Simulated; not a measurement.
# GdSi2Rh3: which magnetic order is lowest

Does GdSi2Rh3 prefer parallel or opposed moments?

Main program and level: unnamed code; PBEsol with U = 6 eV on Gd f; plane-wave spin-polarised DFT, collinear, default PAW files, self-consistent single point.

### 1. The structure

Symmetry: P6/mmm, No. 191, hexagonal system. Conventional cell: a = 5.513 Å, b = 5.513 Å, c = 3.649 Å, α = 90.00°, β = 90.00°, γ = 120.00°. Nearest to Gd lie 6 Si at 3.18 Å and 12 Rh at 3.31 Å. Nearest to Si lie 6 Rh at 2.42 Å and 3 Gd at 3.18 Å and 3 Si at 3.18 Å. Nearest to Rh lie 4 Si at 2.42 Å and 4 Rh at 2.76 Å and 4 Gd at 3.31 Å. Farther neighbours are not listed.

### 2. Run 1 (ferro +)

The first start has every moment pointing the same way.

The input, input.yaml:

```yaml
crystal:
  lattice:
    - [5.5129947586, 0.0, 0.0]
    - [-2.7564973793, 4.7743935119, 0.0]
    - [0.0, 0.0, 3.6489340221]
  atoms:
    - { symbol: Gd, position: [0.0, 0.0, 0.0], spin: 7.0 }
    - { symbol: Si, position: [0.66666667, 0.33333333, 0.0] }
    - { symbol: Si, position: [0.33333333, 0.66666667, 0.0] }
    - { symbol: Rh, position: [0.5, 0.0, 0.5] }
    - { symbol: Rh, position: [0.0, 0.5, 0.5] }
    - { symbol: Rh, position: [0.5, 0.5, 0.5] }
magnetization:
  spin_polarized: true
kpoints:
  mp_grid: { grid: [8, 8, 10] }
hamiltonian:
  xc: pbesol
  hubbard: { sites: [{ species: Gd, l: f, u_eff: 6.0 }] }
scf:
  occupations: { method: fermi_dirac, width: 0.05 }
  lower_state_search: "off"
checkpoint:
  write: ground.run
  compress: false
  write_wavefunctions: false
  write_every: 100000
output:
  write_density: true
  write_potential: true
  elf: true
  volumetric_format: npy
```

The run is started by

```console
> dft run input.yaml --threads 4 --pin off --max-ram 8192MiB --backend cpu --events-out ev --progress --plain --runs-dir out
```

Numbers of over 12 decimals in the logs are rounded to 6 here.

The program printed:

```text
Gd: projections on atomic orbitals take those of the free atom [Kr 4d10] 4f7 5s2 5p6 5d1 6s2, of charge +0.00 (hamiltonian.pseudopotentials.projection_atoms); the dataset's partial waves leave at most 2.5e-4 of an orbital's norm unspanned inside its sphere
Si: projections on atomic orbitals take those of the free atom [Ne] 3s2 3p2, of charge +0.00 (hamiltonian.pseudopotentials.projection_atoms); the dataset's partial waves leave at most 6.1e-8 of an orbital's norm unspanned inside its sphere
Rh: projections on atomic orbitals take those of the free atom [Ar 3d10] 4s2 4p6 4d8 5s1, of charge +0.00 (hamiltonian.pseudopotentials.projection_atoms); the dataset's partial waves leave at most 8.9e-6 of an orbital's norm unspanned inside its sphere
Engine: dft, aarch64-unknown-linux-gnu
Pseudopotentials: kind: paw
Pseudopotential: Gd, paw, valence charge 18, recommended cutoff 420 eV (normal), Gd.paw
Pseudopotential: Si, paw, valence charge 4, recommended cutoff 420 eV (normal), Si.paw
Pseudopotential: Rh, paw, valence charge 17, recommended cutoff 420 eV (normal), Rh.paw
Functional definition: PBEsol
  exchange = pbesol_x
  correlation = pbesol_c
Crystal: 6 atoms, lattice volume = 96.044 Å³
Basis set: ecut = 420 eV, 1831 PW (Γ)
Bands: 51, of which v1, the nominal top of the filled ones, is band 39 counted from 1 (38 counted from 0)
Symmetry: 24 space group operations
Space group: P6/mmm (ITA 191), of the structure as read, at distance tolerance 4.6e-5 Å
Magnetic group: BNS 191.233 (UNI 1463), of the structure as read, at distance tolerance 4.6e-5 Å
k-points: 60 of 640
Non-local potential: Gd, projectors of the file, l = 0: 3, l = 1: 2, l = 2: 2, l = 3: 3
Non-local potential: Si, projectors of the file, l = 0: 2, l = 1: 2, l = 2: 2
Non-local potential: Rh, projectors of the file, l = 0: 3, l = 1: 2, l = 2: 2, l = 3: 1
PAW form: soft (Blöchl's): semilocal exchange-correlation on the pseudo side does not see the compensation charge
PAW frozen core: Gd, regenerated for the run's functional, and the local potential with it (the file was generated under x = pbe(κ = 0.804, μ = 0.219515), c = pbe(β = 0.066725))
PAW frozen core: Si, regenerated for the run's functional, and the local potential with it (the file was generated under x = pbe(κ = 0.804, μ = 0.219515), c = pbe(β = 0.066725))
PAW frozen core: Rh, regenerated for the run's functional, and the local potential with it (the file was generated under x = pbe(κ = 0.804, μ = 0.219515), c = pbe(β = 0.066725))
PAW one-centre angular grid: Gd, 590 points (default); XC on 64 Gauss nodes
PAW one-centre angular grid: Si, 110 points (default); XC on 64 Gauss nodes
PAW one-centre angular grid: Rh, 590 points (default); XC on 64 Gauss nodes
Initial density: superposition of atomic densities (chi_scale 0.1, normalization cell, long waves kept (reshape's long-wave potential 0.00 eV rms))
Starting moments: Σ|m| = 7 μB on 1 of 6 sites
Initial wavefunctions: pseudopotential atomic-orbital guess
Functional: x = pbesol(κ = 0.804, μ = 0.123457), c = pbesol(β = 0.046)
SCF iter   1: F=—  HF=-29497.607340 eV  |F-HF|=—  |Δ(HF+E_count)|=         —  Δρ=1.77e-1 (↑1.77e-1 ↓1.53e-1)  dr2=6.52e1  dr2_m=1.56e1  M=7.052 μB ∫|m|=7.582 μB  β_m=1.00  ethr=3.10e-3  ⟨swp⟩=6.4  Hψ=22747  notcnv=0  defer=6
preconditioner: auto → Kerker (q_TF=auto, 2.630 Å⁻¹)  [metal: Δε(μ)=0.002 eV  Ē_g=8.755 eV  σ=0.050 eV  W_gap=0.01  n_scr=26 (ndim 8)  ℏωp=27.1 eV  f_vac=0.000  D(μ)=7.49/eV (n_scr^D=82)]
spin=Collinear: Kerker preconditioning applied to the charge; magnetization (m = ρ↑ − ρ↓) channel mixes plain (no charge-response kernel on spin).
SCF iter   2: F=—  HF=-29489.375901 eV  |F-HF|=—  |Δ(HF+E_count)|=    8.23e0  Δρ=6.33e-2 (↑3.64e-2 ↓6.33e-2)  dr2=3.26e0  dr2_m=1.48e0  M=7.081 μB ∫|m|=7.498 μB  β_m=1.00  ethr=3.10e-3  ⟨swp⟩=4.0  Hψ=13687  notcnv=0  defer=244
SCF iter   3: F=—  HF=-29489.569222 eV  |F-HF|=—  |Δ(HF+E_count)|=   1.93e-1  Δρ=1.72e-2 (↑1.38e-2 ↓1.72e-2)  dr2=4.77e-1  dr2_m=1.93e-2  M=7.071 μB ∫|m|=7.399 μB  β_m=1.00  ethr=3.10e-3  ⟨swp⟩=2.9  Hψ=11096  notcnv=0  defer=345
SCF iter   4: F=—  HF=-29491.486954 eV  |F-HF|=—  |Δ(HF+E_count)|=    1.92e0  Δρ=8.48e-3 (↑8.48e-3 ↓8.26e-3)  dr2=1.76e-1  dr2_m=1.64e-4  M=7.071 μB ∫|m|=7.353 μB  β_m=0.30  ethr=6.19e-4  ⟨swp⟩=2.2  Hψ=10871  notcnv=0  defer=360
Mixer restart at iter 4: flushing history
spin-set hold released at iteration 4 (site moments contracting): the magnetisation degrees of freedom join the quasi-Newton model from the next iteration; the mixer history was flushed
SCF iter   5: F=—  HF=-29492.466762 eV  |F-HF|=—  |Δ(HF+E_count)|=   9.80e-1  Δρ=6.55e-3 (↑6.55e-3 ↓6.01e-3)  dr2=1.03e-1  dr2_m=5.57e-4  M=7.068 μB ∫|m|=7.345 μB  β_m=0.65  ethr=2.28e-4  ⟨swp⟩=2.5  Hψ=10110  notcnv=0  defer=360
SCF iter   6: F=—  HF=-29493.384696 eV  |F-HF|=—  |Δ(HF+E_count)|=   9.18e-1  Δρ=1.99e-3 (↑1.99e-3 ↓1.32e-3)  dr2=1.00e-2  dr2_m=8.59e-4  M=7.064 μB ∫|m|=7.326 μB  β_m=0.80  ethr=1.34e-4  ⟨swp⟩=3.0  Hψ=11436  notcnv=0  defer=354
SCF iter   7: F=—  HF=-29493.382667 eV  |F-HF|=—  |Δ(HF+E_count)|=   2.03e-3  Δρ=7.59e-4 (↑7.22e-4 ↓7.59e-4)  dr2=2.18e-3  dr2_m=2.30e-5  M=7.064 μB ∫|m|=7.329 μB  β_m=0.87  ethr=1.30e-5  ⟨swp⟩=2.4  Hψ=9725  notcnv=0  defer=354
SCF iter   8: F=—  HF=-29493.382184 eV  |F-HF|=—  |Δ(HF+E_count)|=   4.83e-4  Δρ=4.21e-4 (↑4.21e-4 ↓4.09e-4)  dr2=1.07e-3  dr2_m=3.86e-6  M=7.065 μB ∫|m|=7.329 μB  β_m=0.77  ethr=2.83e-6  ⟨swp⟩=2.2  Hψ=10783  notcnv=0  defer=350
SCF iter   9: F=—  HF=-29493.382030 eV  |F-HF|=—  |Δ(HF+E_count)|=   1.54e-4  Δρ=1.80e-4 (↑1.76e-4 ↓1.80e-4)  dr2=1.81e-4  dr2_m=1.62e-6  M=7.065 μB ∫|m|=7.330 μB  β_m=0.89  ethr=1.39e-6  ⟨swp⟩=2.2  Hψ=8243  notcnv=0  defer=350
SCF iter  10: F=—  HF=-29493.382001 eV  |F-HF|=—  |Δ(HF+E_count)|=   2.94e-5  Δρ=4.51e-5 (↑4.51e-5 ↓4.07e-5)  dr2=9.76e-6  dr2_m=1.69e-7  M=7.065 μB ∫|m|=7.330 μB  β_m=0.94  ethr=2.35e-7  ⟨swp⟩=2.4  Hψ=8962  notcnv=0  defer=350
SCF iter  11: F=—  HF=-29493.382001 eV  |F-HF|=—  |Δ(HF+E_count)|=   4.53e-7  Δρ=6.99e-6 (↑6.65e-6 ↓6.99e-6)  dr2=2.06e-7  dr2_m=1.42e-9  M=7.065 μB ∫|m|=7.331 μB  β_m=0.84  ethr=1.27e-8  ⟨swp⟩=2.1  Hψ=9330  notcnv=0  defer=350
SCF iter  12: F=-29493.382001 eV  HF=-29493.382001 eV  |F-HF|=1.26e-8  |Δ(HF+E_count)|=   7.67e-8  Δρ=3.06e-6 (↑3.06e-6 ↓2.90e-6)  dr2=2.94e-8  dr2_m=3.09e-10  M=7.065 μB ∫|m|=7.331 μB  ethr=1.30e-10  ⟨swp⟩=10.6  Hψ=23030  notcnv=0
SCF 1 converged in 12 iterations: F = -29493.382001 eV  dr2 = 2.94e-8
  greatest PAW one-centre occupation: 1.000 electrons in one spin orbital (limit 2), on the Rh atom at site 4 (counted from 0), in its partial waves of l = 0
SCF converged after 12 iterations
Magnetization: 7.0651 μB (42.0325 up, 34.9675 down)
Absolute magnetization: 7.3289 μB (∫|ρ↑−ρ↓|, with the PAW one-centre terms)
Spin contamination: 0.0401 ħ² per cell (⟨S²⟩ above its minimum at these occupations)
Per-site moments (μB) at R_I (Å): [(7.076793, 1.312958), (-0.00544906, 0.998679), (-0.00544906, 0.998679), (-0.035114, 0.998679), (-0.035114, 0.998679), (-0.035114, 0.998679)]
Free energy (F): -29493.382001 eV
Harris-Foulkes:  -29493.382001 eV  (|F-HF|=1.26e-8)
Internal energy: -29493.369572 eV  (E = F + TS)
E sigma→0 (E₀):  -29493.375787 eV
Entropy (-TS):   -0.012429 eV (-2.072 meV/atom)
Fermi energy:    17.022484 eV
--- Per-component energies (eV) ---
  E_band       = -420.249064
  E_kinetic    = 2218.430928
  E_local      = -8131.589664  (includes V_loc(G=0)·N_el)
  E_nonlocal   = 1408.043249
  E_hartree    = 3110.515221
  E_xc         = -1009.830450
  E_vxc        = -1189.115895  (∫ρ·V_xc dr)
  E_hubbard    = 0.085439  (on-site DFT+U / exact-exchange correction)
  E_vhub       = -20.896535  (the Hubbard potential's part of the band-sum identity)
  E_paw        = -17916.042274  (= ΣΔE_a)
  E_vpaw       = -926.167737  (= ΣTr[D̂ρ^β])
  E_aug_tail   = 0.002569  (compensation charges beyond the density's cutoff)
  E_ewald      = -9174.537481
  E_core_change = 1.552891  (= ΣΔE_core)
  E_smearing   = -0.012429  (= −TS)
  E_closure    = -0.000000  (closes the sum)
  Σ components = -29493.382001   (vs F -29493.382001, Δ=0.00e0)
--- Band table (eV; the first three rows and the last of 120) ---
  k-point 0 ↑: bands = [... 35 lower, 15.3087, 15.5849, 15.5849, 15.7636, 15.8973, 15.8973, 16.6239, 17.4476, ... 8 higher]
  k-point 1 ↑: bands = [... 35 lower, 15.2653, 15.5979, 15.5979, 15.7306, 16.0735, 16.0735, 16.2376, 17.4485, ... 8 higher]
  k-point 2 ↑: bands = [... 35 lower, 15.1723, 15.4965, 15.6312, 15.6312, 15.6460, 16.3505, 16.3505, 17.4509, ... 8 higher]
  k-point 59 ↓: bands = [... 35 lower, 15.9620, 17.1979, 19.7396, 19.8653, 19.9165, 19.9400, 19.9402, 19.9423, ... 8 higher]
Occupation matrices written to <dir>
```

Wall time 11 s (4 threads of Arm Neoverse V2, shared host); peak memory 0.83 GiB; 43 s of CPU time.

The column dr2 measures how far the density is from self-consistency, as an energy; F and HF (Harris–Foulkes) agree once it is small.

Site moment by atom:

| atom | site moment (μB) |
| --- | --- |
| Gd1 | 7.08 |
| Si2 | -0.01 |
| Si3 | -0.01 |
| Rh4 | -0.04 |
| Rh5 | -0.04 |
| Rh6 | -0.04 |

The run ends ferromagnetic, with moments up to 7.08 μB.

Spin density in the ab plane at fractional z = 0.000, with atoms of Gd and Si within 0.2 Å of it.

Ten even steps from '_' (0 e/Å³) to '@' (14 e/Å³), each cell a mean:
```
**..______________________::**
____________________________..
______________________________
______________________________
______________________________
______________________________
______________________________
______________________________
______________________________
______________________________
______________________________
______________________________
----________________________..
@@==______________________..**
```
Columns run along a (5.5 Å), rows up along b (5.5 Å). Atoms in or near the plane, at fractional coordinates: Gd at (0.00, 0.00), Si at (0.67, 0.33), Si at (0.33, 0.67).

Valence density in the ab plane at fractional z = 0.000, with atoms of Gd and Si within 0.2 Å of it. It is the smooth field of the valence electrons, not physical close to the nuclei.

Ten steps, logarithmic in the rise over the least value, from '0' (0 e/Å³) to '9' (13 e/Å³), each cell a mean:
```
974101111101589
641012221102577
211122222101344
001221122100111
012200121100000
112211221111111
122222211122221
111111112222221
111111122101221
001000122002210
122100122122111
565311122221113
886310112110147
996200111101379
```
Columns run along a (5.5 Å), rows up along b (5.5 Å). Atoms in or near the plane, at fractional coordinates: Gd at (0.00, 0.00), Si at (0.67, 0.33), Si at (0.33, 0.67).

ELF in the ab plane at fractional z = 0.000, with atoms of Gd and Si within 0.2 Å of it. It is the smooth field of the valence electrons, not physical close to the nuclei.

Ten even steps from '_' (0.08) to '@' (0.83), each cell a mean:
```
##@@++__..--======::__..##@@**
@@++__..==******++--__..##@@@@
::__..==**++==****--____==**++
__..++++--::::==**--__________
::==**==--==::**++--..........
--++**--::::++**----====++==--
--++**++++****==--++********==
--==++****++--==****----++**==
::::----::::--++++::--::++**--
__________..==**--::----**==::
..::::____..++**--::--++++..__
%%@@%%--__..++********==..__==
@@@@@@==__..==++++++==..__++@@
::%%%%::__::--------..__--@@##
```
Columns run along a (5.5 Å), rows up along b (5.5 Å). Atoms in or near the plane, at fractional coordinates: Gd at (0.00, 0.00), Si at (0.67, 0.33), Si at (0.33, 0.67).

### 3. Run 2 (antiferro q=(0,1/2,1/2) +−)

Wavevectors q are in fractions of the reciprocal vectors of the first cell as typed.

Opposed moments come next.

The cell is doubled to 12 atoms to hold this order.

input.yaml, the sections that differ from step 2:

```yaml
crystal:
  lattice:
    - [5.5129947586, 0.0, 0.0]
    - [-5.5129947586, 9.5487870238, 0.0]
    - [-2.7564973793, 4.7743935119, 3.6489340221]
  atoms:
    - { symbol: Gd, position: [0.0, 0.0, 0.0], spin: 7.0 }
    - { symbol: Gd, position: [0.0, 0.5, 0.0], spin: -7.0 }
    - { symbol: Si, position: [0.66666667, 0.166666665, 0.0] }
    - { symbol: Si, position: [0.66666667, 0.666666665, 0.0] }
    - { symbol: Si, position: [0.33333333, 0.333333335, 0.0] }
    - { symbol: Si, position: [0.33333333, 0.833333335, 0.0] }
    - { symbol: Rh, position: [0.5, 0.75, 0.5] }
    - { symbol: Rh, position: [0.5, 0.25, 0.5] }
    - { symbol: Rh, position: [0.0, 0.0, 0.5] }
    - { symbol: Rh, position: [0.0, 0.5, 0.5] }
    - { symbol: Rh, position: [0.5, 0.0, 0.5] }
    - { symbol: Rh, position: [0.5, 0.5, 0.5] }
kpoints:
  mp_grid: { grid: [10, 10, 10] }
# magnetization, hamiltonian, scf, checkpoint: as in step 2
# output: removed
```

The program printed:

```text
[...]
Crystal: 12 atoms, lattice volume = 192.089 Å³
Basis set: ecut = 420 eV, 3703 PW (Γ)
Bands: 101, of which v1, the nominal top of the filled ones, is band 77 counted from 1 (76 counted from 0)
Symmetry: 8 space group operations
[...]
k-points: 171 of 1000
[...]
Starting moments: Σ|m| = 14 μB on 2 of 12 sites
Starting magnetic order: antiferromagnet; a translation exchanges its spin sublattices: spin-degenerate at every k-point
[...]
the translation (0, 0.5, 0) carries every atom to within crystal.symmetry.tolerance of an atom of its element with the starting moment reversed, but both spin channels are solved: the dense FFT box has an odd point count along it
SCF iter   1: F=—  HF=-58995.310561 eV  |F-HF|=—  |Δ(HF+E_count)|=         —  Δρ=1.66e-1 (↑1.66e-1 ↓1.66e-1)  dr2=1.35e2  dr2_m=3.10e1  M=0.000 μB ∫|m|=14.821 μB  β_m=1.00  ethr=3.10e-3  ⟨swp⟩=6.0  Hψ=128470  notcnv=0  defer=57
[...]
SCF iter  13: F=-58986.768662 eV  HF=-58986.768662 eV  |F-HF|=1.76e-8  |Δ(HF+E_count)|=   7.63e-9  Δρ=1.28e-6 (↑1.28e-6 ↓1.28e-6)  dr2=1.24e-8  dr2_m=1.04e-10  M=0.000 μB ∫|m|=14.446 μB  ethr=6.49e-11  ⟨swp⟩=3.7  Hψ=77721  notcnv=0
SCF 1 converged in 13 iterations: F = -58986.768662 eV  dr2 = 1.24e-8
[...]
SCF converged after 13 iterations
Magnetization: 0.0000 μB (77.0000 up, 77.0000 down)
Absolute magnetization: 14.4457 μB (∫|ρ↑−ρ↓|, with the PAW one-centre terms)
[...]
Per-site moments (μB) at R_I (Å): [(7.071543, 1.312958), (-7.071543, 1.312958), (-0.00120467, 0.998679), (0.00120468, 0.998679), (0.00120468, 0.998679), (-0.00120467, 0.998679), (-3.0480713783875017e-9, 0.998679), (-3.0480712131944996e-9, 0.998679), (-1.169095393348963e-8, 0.998679), (-1.1690954400547702e-8, 0.998679), (-1.1690954240881662e-8, 0.998679), (-1.1690954017870518e-8, 0.998679)]
Free energy (F): -58986.768662 eV
[...]
Internal energy: -58986.747582 eV  (E = F + TS)
E sigma→0 (E₀):  -58986.758122 eV
Entropy (-TS):   -0.021080 eV (-1.757 meV/atom)
Fermi energy:    16.964844 eV
[...]
Occupation matrices written to <dir>
```

Elapsed: 2 min, on 4 threads; peak memory 5 GiB; 7.8 min of CPU time.

Site moment by atom:

| atom | site moment (μB) |
| --- | --- |
| Gd1 | 7.07 |
| Gd2 | -7.07 |
| Si3 | 0.00 |
| Si4 | 0.00 |
| Si5 | 0.00 |
| Si6 | 0.00 |
| Rh7 | 0.00 |
| Rh8 | 0.00 |
| Rh9 | 0.00 |
| Rh10 | 0.00 |
| Rh11 | 0.00 |
| Rh12 | 0.00 |

The run ends antiferromagnetic, with moments up to 7.07 μB, 0.388 meV an atom below the first run in free energy.

(Continued in part 2 of 2.)

[Logs and program files are shortened in this print: banners, set-up blocks, solver, clock and traceback lines can be left out without a mark of their own.]

[Logs are printed without paths, hosts, clocks, repeated set-up lines and the standing remarks that a program may print on its own settings, such as how far it seeks lower states.]

[Hosts, paths, dates, database ids (printed as entryN), source tags and the programs' standing remarks are cut or masked in the printed files.]

[Where a cell is said to come from a database of computed structures, the database is the Materials Project.]
